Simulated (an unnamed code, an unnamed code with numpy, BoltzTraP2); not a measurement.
# How the level of theory moves the band edges of AlN, part 2 of 2

Which level of theory is worth its cost for the band edges of AlN?

unnamed code; DFT LDA, scalar-relativistic, plane waves, PAW (the session's first sound run).

So far, gap on the ground-state mesh (eV): step 2 (the cell as tabulated, LDA) 4.21; step 7 (effective masses, PBEsol) 4.10; step 8 (self-consistent run, r2SCAN) 4.83; step 9 (effective masses, r2SCAN) 4.83; step 10 (ground state, LDA with spin–orbit coupling, LDA spin-orbit) 4.21.

The database entry behind the starting cell differs from later determinations by our own check (inner coordinate u about 0.002 short), so it need not match the best structure at ambient conditions.

### 11. Effective masses, LDA with spin–orbit coupling

input.yaml

```yaml
crystal:
  lattice:
    - [3.1129999527, 0.0, 0.0]
    - [-1.5564999763, 2.695937041, 0.0]
    - [0.0, 0.0, 4.981]
  atoms:
    - { symbol: Al, position: [0.3333333333, 0.6666666667, -0.0009330494] }
    - { symbol: Al, position: [0.6666666667, 0.3333333333, 0.4990669506] }
    - { symbol: "N", position: [0.3333333333, 0.6666666667, 0.3809330494] }
    - { symbol: "N", position: [0.6666666667, 0.3333333333, 0.8809330494] }
kpoints:
  mp_grid: { grid: [9, 9, 6] }
hamiltonian:
  xc: lda
  pseudopotentials: { kind: paw_fr }
scf:
  occupations: { method: gaussian, width: 0.01 }
  n_extra_bands: 20
output:
  eigenvalues: true
  eigenstates:
    kpoints:
      - [0.0, 0.0, 0.0]
      - [0.003963595, -0.001981797, 0.0]
      - [0.0, 0.003432574, 0.0]
      - [0.0, 0.0, 0.006342006]
      - [0.002802685, 0.001025854, 0.0]
      - [0.002802685, -0.003828538, 0.0]
      - [0.002802685, -0.001401342, 0.004484476]
      - [0.002802685, -0.001401342, -0.004484476]
      [... 204 more points cut here ...]
magnetization:
  noncollinear: true
  spin_orbit: true
checkpoint:
  read: start.run
  write: ck
  compress: false
  write_wavefunctions: false
  write_every: 100000
```

Started as:

```console
dft run input.yaml --threads 4 --pin off --max-ram 9216MiB --backend cpu --events-out ev --progress --plain --runs-dir out
```

Wall time 10 s (4 threads of Intel Xeon Platinum 8488C (Sapphire Rapids), shared host); peak memory 0.59 GiB; 39 s of CPU time.

Numbers from this step:

```
gap                             : 4.210 eV
valence splittings              : 0.2151, 0.2284 eV below the top, at the valence-band maximum
least direct gap at the extrema : 4.210 eV
```

Principal masses from central differences at 0.008 and 0.03 1/Å; none where several bands meet, where no mass tensor could be fitted or where the gap at the point is too small for a parabola; none for the valence maximum, since another band lies close below it and the curvature changes within a few kT or between the two step lengths. Band extrema:

```tsv
band	point	k1	k2	k3	valleys in the zone	degeneracy	E - E_VBM (eV)	direct gap there (eV)	m1 (m_e)	m2 (m_e)	m3 (m_e)	DOS mass of one valley (m_e)	conductivity mass (m_e)	non-parabolicity (1/eV)
conduction	Γ	0	0	0	1	2	4.21	4.21	0.299	0.31	0.31	0.306	0.306	-
conduction	(0,-0.5,0.34)	0	-0.5	0.3355	6	2	4.848	5.935	0.4	0.441	0.816	0.524	0.501	-
conduction	K	0.3333	0.3333	0	2	2	4.916	7.318	0.394	0.641	0.642	0.545	0.53	-
valence	Γ	0	0	0	1	2	0	4.21	-	-	-	-	-	-
```

The gap goes from 4.21 eV at the first level to 4.21 eV, with spin–orbit coupling as the only change.

### 12. Ground state, r2SCAN with spin–orbit coupling

The same cell under r2SCAN with spin–orbit coupling, with the cutoff that its files recommend.

This step: DFT r2SCAN, spin-orbit coupling, plane waves, PAW (unnamed code).

input.yaml, the sections that differ from step 11:

```yaml
hamiltonian:
  xc: r2scan
  pseudopotentials: { kind: paw_fr }
scf:
  occupations: { method: gaussian, width: 0.01 }
output:
  forces: true
  stress: true
  eigenvalues: true
  populations: true
# crystal, kpoints, magnetization: as in step 11
# checkpoint: removed
```

The job ended after 4.7 s (4 threads; peak memory 0.64 GiB).

This step gave:

```yaml
free_energy: -1856.6272 eV
pressure: -0.9641 GPa
energy_per_atom: -464.1568 eV
gap_on_the_ground_state_mesh: 4.830 eV
direct_gap_on_the_ground_state_mesh: 4.830 eV
```

Against step 10 (now r2SCAN spin-orbit and cutoff 500 eV), the gap on the ground-state mesh goes from 4.21 to 4.83 eV and the pressure goes from -4.69 GPa to -0.964 GPa. The first move goes the expected way: in the generalised Kohn-Sham scheme the meta-GGA's τ-dependent potential widens gaps.

### 13. Effective masses, r2SCAN with spin–orbit coupling

The geometry of step 11 again, with the functional and the cutoff changed.

input.yaml, the sections that differ from step 12:

```yaml
scf:
  occupations: { method: gaussian, width: 0.01 }
  n_extra_bands: 20
output:
  eigenvalues: true
  eigenstates:
    kpoints:
      - [0.0, 0.0, 0.0]
      - [0.003963595, -0.001981797, 0.0]
      - [0.0, 0.003432574, 0.0]
      - [0.0, 0.0, 0.006342006]
      - [0.002802685, 0.001025854, 0.0]
      - [0.002802685, -0.003828538, 0.0]
      - [0.002802685, -0.001401342, 0.004484476]
      - [0.002802685, -0.001401342, -0.004484476]
      [... 204 more points cut here ...]
checkpoint:
  read: start.run
  write: ck
  compress: false
  write_wavefunctions: false
  write_every: 100000
# crystal, kpoints, hamiltonian, magnetization: as in step 12
```

Wall time 17 s (4 threads); peak memory 0.76 GiB; 65 s of CPU time.

Numbers from this step:

| Item | Value |
| --- | --- |
| gap | 4.830 eV |
| valence splittings | 0.2291, 0.2419 eV below the top, at the valence-band maximum |
| least direct gap at the extrema | 4.830 eV |

Principal masses from central differences at 0.008 and 0.03 1/Å; none where several bands meet, where no mass tensor could be fitted or where the gap at the point is too small for a parabola. Band extrema:

```tsv
band	point	k1	k2	k3	valleys in the zone	degeneracy	E - E_VBM (eV)	direct gap there (eV)	m1 (m_e)	m2 (m_e)	m3 (m_e)	DOS mass of one valley (m_e)	conductivity mass (m_e)	non-parabolicity (1/eV)
conduction	Γ	0	0	0	1	2	4.83	4.83	0.296	0.308	0.308	0.304	0.304	-
conduction	(0,-0.5,0.33)	0	-0.5	0.3333	6	2	5.618	6.723	0.404	0.445	0.796	0.523	0.502	-
conduction	K	0.3333	0.3333	0	2	2	5.691	8.099	0.393	0.646	0.646	0.547	0.531	-
valence	Γ	0	0	0	1	2	0	4.83	0.252	4.39	4.39	1.69	0.678	-
```

The gap goes from 4.21 eV at the first level to 4.83 eV.

### 14. The levels side by side

This step: a comparison of the levels above (unnamed code with numpy post-processing).

Conductivity masses. Electrons: from the curvature at the edge. Holes: thermal values at 300 K, over all valleys and branches. CPU times add up the ground-state, band and mass runs of each level on shared hosts; where the first level's ground state is a relaxation, they do not compare like with like.

```tsv
level	gap (eV)	VBM	CBM	electron conductivity mass (mₑ)	hole conductivity mass (mₑ)	CPU (s)
LDA, PAW	4.211	Γ	Γ	0.306	0.996	35
PBE, PAW	4.185	Γ	Γ	0.298	0.948	24
PBEsol, PAW	4.105	Γ	Γ	0.295	0.935	24
r2SCAN, PAW	4.830	Γ	Γ	0.304	0.969	39
LDA, spin-orbit coupling, PAW	4.210	Γ	Γ	0.306	1.01	109
r2SCAN, spin-orbit coupling, PAW	4.830	Γ	Γ	0.304	0.972	185
```

### 15. What came out

* LDA, PAW: gap 4.21 eV, Γ to Γ, electron conductivity mass 0.306 mₑ
* PBE, PAW: gap 4.18 eV, Γ to Γ, electron conductivity mass 0.298 mₑ
* PBEsol, PAW: gap 4.10 eV, Γ to Γ, electron conductivity mass 0.295 mₑ
* r2SCAN, PAW: gap 4.83 eV, Γ to Γ, electron conductivity mass 0.304 mₑ
* LDA, spin-orbit coupling, PAW: gap 4.21 eV, Γ to Γ, electron conductivity mass 0.306 mₑ
* r2SCAN, spin-orbit coupling, PAW: gap 4.83 eV, Γ to Γ, electron conductivity mass 0.304 mₑ

The electron mass moves less than the gap (0.29 to 0.31 mₑ), so the choice among these levels matters little for it. At the common cell the levels leave pressures from -4.7 to 3.7 GPa; each relaxed on its own would give another gap. Spin–orbit coupling changes the gap by 0.00 eV. Every level here is semilocal, and such functionals tend to give gaps that are too small, so their spread is no measure of the error. All levels share one cell, so the differences come from the level of theory, with the cutoffs and files that go with it.

[Launcher and loader lines and one remark on files are left out of these logs.]

[Logs are printed without paths, hosts, clocks, repeated set-up lines and the standing remarks that a program may print on its own settings, such as how far it seeks lower states.]

[Hosts, paths, dates, database ids (printed as entryN), source tags and the programs' standing remarks are cut or masked in the printed files.]
